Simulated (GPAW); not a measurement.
# AlN: what the settings do to the optical spectrum

Aim: to see which settings the spectrum of AlN depends on, and what each costs. The cell comes from an older database entry, whose edges can differ from later determinations, mostly by under a per cent.

Calculated with GPAW 26.7.0; DFT, LDA, plane-wave PAW (GPAW data sets), scalar-relativistic, RPA, optical limit.

Most raw output is cut from this account.

The database entry behind the starting cell differs from later determinations by our own check (inner coordinate u about 0.002 short), so it need not match the best structure at ambient conditions.

## (1) Set-up

It takes space group P6_3mc (No. 186, hexagonal). The conventional cell has a = 3.113 Å, b = 3.113 Å, c = 4.981 Å, α = 90.00°, β = 90.00°, γ = 120.00°. Nearest to Al lie 4 N at 1.89 Å. Nearest to N lie 4 Al at 1.89 Å. Farther neighbours and most contacts between anions are not listed.

Structure file:

```cif
data_structure
_symmetry_space_group_name_H-M 'P6_3mc'
_symmetry_Int_Tables_number 186
_cell_length_a 3.1130
_cell_length_b 3.1130
_cell_length_c 4.9810
_cell_angle_alpha 90.000
_cell_angle_beta 90.000
_cell_angle_gamma 120.000
_cell_volume 41.80
loop_
_atom_site_label
_atom_site_type_symbol
_atom_site_symmetry_multiplicity
_atom_site_Wyckoff_symbol
_atom_site_fract_x
_atom_site_fract_y
_atom_site_fract_z
_atom_site_occupancy
Al1 Al 2 b 0.66667 0.33333 0.50000 1
N1 N 2 b 0.66667 0.33333 0.88000 1
```

## (2) Ground state

First the ground state: is it a metal or has it a gap?

This step: DFT, LDA, plane-wave PAW (GPAW data sets), scalar-relativistic, ground state (GPAW 26.7.0).

The input, gs.py:

```python
from ase import Atoms
from ase.dft.bandgap import bandgap
from gpaw import GPAW, PW, FermiDirac

atoms = Atoms(['Al', 'Al', 'N', 'N'],
              cell=[[3.113000000011, 0.000000000000, 0.000000000000],
                    [-1.556500000006, 2.695937081990, 0.000000000000],
                    [0.000000000000, 0.000000000000, 4.981000000000]],
              scaled_positions=[[0.666666666667, 0.333333333333, 0.500000000000],
                                [0.333333333333, 0.666666666667, 0.000000000000],
                                [0.666666666667, 0.333333333333, 0.880000000000],
                                [0.333333333333, 0.666666666667, 0.380000000000]],
              pbc=[True, True, True])
atoms.calc = GPAW(mode=PW(500), xc='LDA', kpts={'size': (9, 9, 5), 'gamma': True},
                  occupations=FermiDirac(0.05), maxiter=150, txt='gs.txt')
print('energy (eV)', atoms.get_potential_energy())
print('Fermi level (eV)', atoms.calc.get_fermi_level())
print('valence electrons', atoms.calc.get_number_of_electrons())
print('gap (eV)', bandgap(atoms.calc, output=None)[0])
print('direct gap (eV)', bandgap(atoms.calc, direct=True, output=None)[0])
atoms.calc.write('gs.gpw')
```

Run with:

```console
OMP_NUM_THREADS=1 python gs.py
```

Wall time 15 s (1 thread of Arm Neoverse V1, shared host); peak memory 0.16 GiB.

Numbers from this step:

```
energy                 : -31.59 eV
Fermi energy           : 6.782 eV
gap on the k-mesh      : 4.179 eV
direct gap on the mesh : 4.179 eV
electrons              : 16
```

There is a gap, 4.18 eV on this mesh (points off the mesh can give less), so no carriers' term is needed.

## (3) Bands for the response

At the fixed density, many empty bands are solved on the mesh of the response, since the spectrum sums over them.

This step: DFT, LDA, plane-wave PAW (GPAW data sets), scalar-relativistic, bands at fixed density (GPAW 26.7.0).

The input, nscf.py:

```python
from ase.dft.bandgap import bandgap
from gpaw import GPAW, FermiDirac

calc = GPAW('gs.gpw').fixed_density(kpts={'size': (12, 12, 6), 'gamma': True}, nbands=36, convergence={'bands': 30},
                                    occupations=FermiDirac(0.001), txt='nscf.txt')
print('gap (eV)', bandgap(calc, output=None)[0])
print('direct gap (eV)', bandgap(calc, direct=True, output=None)[0])
print('top band over the Fermi level (eV)', min(calc.get_eigenvalues(kpt=k)[29] for k in range(len(calc.get_ibz_k_points()))) - calc.get_fermi_level())
calc.write('full.gpw', mode='all')
```

Run with:

```console
OMP_NUM_THREADS=1 python nscf.py
```

Run time: 87 s. Hardware: 1 thread; peak memory 0.24 GiB.

## (4) Dielectric function, RPA

Transitions between filled and empty bands, summed over the zone, give the optical response, so mesh, band count and broadening shape it.

The induced potential is part of this response.

This step: DFT, LDA, plane-wave PAW (GPAW data sets), scalar-relativistic, RPA, optical limit (GPAW 26.7.0).

The input, df.py:

```python
from gpaw.response.df import DielectricFunction

df = DielectricFunction('full.gpw', frequencies={'type': 'nonlinear', 'domega0': 0.03, 'omega2': 8},
                        ecut=80,
                        eta=0.15,
                        nbands=30,
                        txt='df.txt')
for direction in ['x', 'z']:
    df.get_dielectric_function(xc='RPA', direction=direction, filename=f'df_{direction}.csv')
```

Run with:

```console
OMP_NUM_THREADS=1 python df.py
```

It took 13 s on 1 thread; peak memory 0.31 GiB.

Numbers from this step:

- electronic dielectric constant ε∞, mean over x, y and z (by symmetry where fewer were run): 4.373
- main peak of Im epsilon, first axis: 7.823 eV

The Im ε has structure finer than the step of the table below, so its rows give means over 0.5 eV, whole bins alone (the curve runs from 0 to 15.0 eV). Peaks (eV: height): E ∥ x 7.85: 8.38, 8.45: 7.03, 12.42: 4.63; E ∥ z 6.87: 8.75, 9.35: 5.94, 12.10: 4.92.

Values under the direct gap are tails of Lorentzian lines. Im ε against photon energy; means over each step:

```
photon energy (eV)    E ∥ x    E ∥ z
               0.5  0.00701  0.00801
               1.0   0.0144   0.0165
               1.5   0.0228   0.0262
               2.0   0.0328   0.0380
               2.5   0.0456   0.0534
               3.0   0.0635   0.0759
               3.5   0.0928    0.117
               4.0    0.173    0.273
               4.5    0.442    0.707
               5.0    0.987    0.843
               5.5     1.30     1.75
               6.0     2.58     3.97
               6.5     4.38     7.01
               7.0     6.00     8.38
               7.5     7.27     6.90
               8.0     7.20     4.86
               8.5     6.39     3.65
               9.0     4.71     3.90
               9.5     4.13     5.44
              10.0     3.91     4.87
              10.5     4.05     4.21
              11.0     3.79     3.20
              11.5     3.90     4.20
              12.0     4.10     4.78
              12.5     4.36     4.13
              13.0     4.11     4.06
              13.5     3.48     3.06
              14.0     3.09     2.64
              14.5     3.01     2.51
```

## (5) Local-field cutoff, 130 eV

Local fields come from the short-wavelength part of the response; the cutoff sets how many plane waves describe it.

The input, df.py:

```python
from gpaw.response.df import DielectricFunction

df = DielectricFunction('full.gpw', frequencies={'type': 'nonlinear', 'domega0': 0.03, 'omega2': 8},
                        ecut=130,
                        eta=0.15,
                        nbands=30,
                        txt='df.txt')
for direction in ['z']:
    df.get_dielectric_function(xc='RPA', direction=direction, filename=f'df_{direction}.csv')
```

Run with:

```console
OMP_NUM_THREADS=1 python df.py
```

The job ended after 15 s (1 thread; peak memory 0.6 GiB).

This step gave:

- main peak of Im epsilon, E along z: 6.905 eV
- electronic dielectric constant ε∞ along z: 4.443

The Im ε has structure finer than the step of the table below, so its rows give means over 0.5 eV, whole bins alone (the curve runs from 0 to 15.0 eV). Peaks (eV: height): base run 6.87: 8.75, 9.35: 5.94, 12.10: 4.92; local-field cutoff, 130 eV 6.93: 8.55, 9.35: 5.91, 12.10: 4.87.

The runs together. The Im ε by photon energy; means over each step:

```
photon energy (eV)  base run  local-field cutoff, 130 eV
               0.5   0.00801                     0.00778
               1.0    0.0165                      0.0161
               1.5    0.0262                      0.0254
               2.0    0.0380                      0.0368
               2.5    0.0534                      0.0517
               3.0    0.0759                      0.0732
               3.5     0.117                       0.112
               4.0     0.273                       0.260
               4.5     0.707                       0.666
               5.0     0.843                       0.785
               5.5      1.75                        1.62
               6.0      3.97                        3.71
               6.5      7.01                        6.61
               7.0      8.38                        8.26
               7.5      6.90                        6.92
               8.0      4.86                        4.88
               8.5      3.65                        3.64
               9.0      3.90                        3.86
               9.5      5.44                        5.45
              10.0      4.87                        4.97
              10.5      4.21                        4.32
              11.0      3.20                        3.22
              11.5      4.20                        4.18
              12.0      4.78                        4.74
              12.5      4.13                        4.13
              13.0      4.06                        4.08
              13.5      3.06                        3.08
              14.0      2.64                        2.64
              14.5      2.51                        2.51
```

ε∞ along z goes from 4.49 to 4.44 and the main peak along z goes from 6.87 to 6.90 eV, at about the same cost with the bands' step included (this step alone took 15 s, against 13 s). The two runs hold different numbers of directions, so their times don't compare closely.

## (6) Tetrahedron sum

Another way to do the sum over the zone.

The input, df.py:

```python
from gpaw.response.df import DielectricFunction

df = DielectricFunction('full.gpw', frequencies={'type': 'nonlinear', 'domega0': 0.03, 'omega2': 8},
                        ecut=80,
                        eta=0.15,
                        nbands=30,
                        integrationmode='tetrahedron integration',
                        txt='df.txt')
for direction in ['x']:
    df.get_dielectric_function(xc='RPA', direction=direction, filename=f'df_{direction}.csv')
```

Run with:

```console
OMP_NUM_THREADS=1 python df.py
```

The job ended after 14 s (1 thread; peak memory 0.31 GiB).

Numbers from this step:

- electronic dielectric constant ε∞ along x: 3.931
- main peak of Im epsilon, first axis: 7.547 eV

The tetrahedron sum gives smoother curves; where it departs from the point sum, at least one of the two isn't converged on this mesh.

The runs together. Table of Im ε by photon energy; read off at these points:

| photon energy (eV) | base run | tetrahedron sum |
| --- | --- | --- |
| 0.00 | 0 | 0 |
| 0.50 | 0.00700 | 0.00565 |
| 1.00 | 0.0144 | 0.0116 |
| 1.50 | 0.0227 | 0.0182 |
| 2.00 | 0.0327 | 0.0259 |
| 2.50 | 0.0454 | 0.0353 |
| 3.00 | 0.0631 | 0.0477 |
| 3.50 | 0.0916 | 0.0652 |
| 4.00 | 0.159 | 0.0926 |
| 4.50 | 0.390 | 0.145 |
| 5.00 | 0.857 | 0.332 |
| 5.50 | 1.15 | 1.06 |
| 6.00 | 2.84 | 2.04 |
| 6.50 | 4.32 | 3.67 |
| 7.00 | 6.07 | 5.38 |
| 7.50 | 7.41 | 5.56 |
| 7.85 | 8.37 | 5.43 |
| 8.00 | 7.21 | 5.40 |
| 8.50 | 7.00 | 5.38 |
| 9.00 | 4.61 | 5.10 |
| 9.50 | 4.07 | 4.28 |
| 10.00 | 3.86 | 4.00 |
| 10.50 | 3.92 | 3.53 |
| 10.74 | 4.55 | 3.52 |
| 11.00 | 3.60 | 3.35 |
| 11.50 | 3.87 | 3.82 |
| 12.00 | 4.00 | 4.16 |
| 12.42 | 4.63 | 4.11 |
| 12.50 | 4.47 | 3.98 |
| 13.00 | 4.35 | 3.85 |
| 13.50 | 3.56 | 3.55 |
| 14.00 | 3.07 | 3.34 |
| 14.50 | 3.14 | 2.92 |

ε∞ along x goes from 4.31 to 3.93 and the main peak goes from 7.82 to 7.55 eV, at about the same cost with the bands' step included (this step alone took 14 s, against 13 s). The two runs hold different numbers of directions, so their times don't compare closely.

## (7) Broadening, 0.5 eV

Only the lines' width or shape changes, not the transitions.

df.py: that of step 6 with these lines changed.

```diff
@@ -4,5 +4,4 @@
                         ecut=80,
-                        eta=0.15,
+                        eta=0.5,
                         nbands=30,
-                        integrationmode='tetrahedron integration',
                         txt='df.txt')
```

Run with:

```console
OMP_NUM_THREADS=1 python df.py
```

The job ended after 12 s (1 thread; peak memory 0.31 GiB).

Numbers from this step:

| Quantity | Value |
| --- | --- |
| electronic dielectric constant ε∞ along x | 4.304 |
| main peak of Im epsilon, first axis | 7.772 eV |

The runs together. Im ε against photon energy; read off at these points:

```csv
photon energy (eV),base run,"broadening, 0.5 eV"
0.00,0,0
0.50,0.00700,0.0231
1.00,0.0144,0.0476
1.50,0.0227,0.0750
2.00,0.0327,0.108
2.50,0.0454,0.149
3.00,0.0631,0.206
3.50,0.0916,0.292
4.00,0.159,0.449
4.50,0.390,0.742
5.00,0.857,1.19
5.50,1.15,1.74
6.00,2.84,2.71
6.50,4.32,4.01
7.00,6.07,5.22
7.50,7.41,6.07
7.79,8.35,6.29
7.85,8.37,6.27
8.00,7.21,6.13
8.50,7.00,5.58
9.00,4.61,4.72
9.50,4.07,4.18
10.00,3.86,3.94
10.50,3.92,3.90
10.74,4.55,3.89
11.00,3.60,3.79
11.50,3.87,3.79
12.00,4.00,3.90
12.42,4.63,3.95
12.50,4.47,3.94
13.00,4.35,3.73
13.50,3.56,3.35
14.00,3.07,3.01
14.50,3.14,2.72
```

ε∞ along x goes from 4.31 to 4.30 and the main peak goes from 7.82 to 7.77 eV, at about the same cost with the bands' step included (this step alone took 12 s, against 13 s). The two runs hold different numbers of directions, so their times don't compare closely.

## (8) The ladder

Missteps, static runs and runs along another axis are left out of this table.

Times include the step that made the bands; memory is that of the last step alone.

Times are for 1 thread of Arm Neoverse V1, shared host. The series side by side:

```csv
no.,run,electronic dielectric constant ε∞ along x,"main peak of Im epsilon, first axis (eV)",time,memory (GiB)
1,"dielectric function, RPA",4.314,7.823,100 s,0.31
2,tetrahedron sum,3.931,7.547,1.7 min,0.31
3,"broadening, 0.5 eV",4.304,7.772,99 s,0.31
```

## (9) Outcome

* electronic dielectric constant ε∞, mean over x, y and z (by symmetry where fewer were run) (RPA): 4.37
* main peak of Im epsilon, first axis: 7.82 eV

ε∞ moves most in “tetrahedron sum, E ∥ x” (-9 %) and “local-field cutoff, 130 eV, E ∥ z” (-1 %). It changes by under 1 % in “broadening, 0.5 eV, E ∥ x”. On the mesh the gap is 4.18 eV and the least direct gap 4.18 eV. Across the runs of step 8 the electronic dielectric constant ε∞ along x runs from 3.93 (tetrahedron sum) to 4.31 (dielectric function, RPA). Excitons and phonon-assisted transitions are missing; LDA gaps are as a rule too small, which pulls the onset down and ε∞ up. The sum runs over mesh points, so small or evenly spaced maxima can still be ripples of the mesh.

[Machine, clock and banner lines and Python warnings are left out of the logs.]

[Logs are printed without paths, hosts, clocks, repeated set-up lines and the standing remarks that a program may print on its own settings, such as how far it seeks lower states.]

[Hosts, paths, dates, database ids (printed as entryN), source tags and the programs' standing remarks are cut or masked in the printed files.]
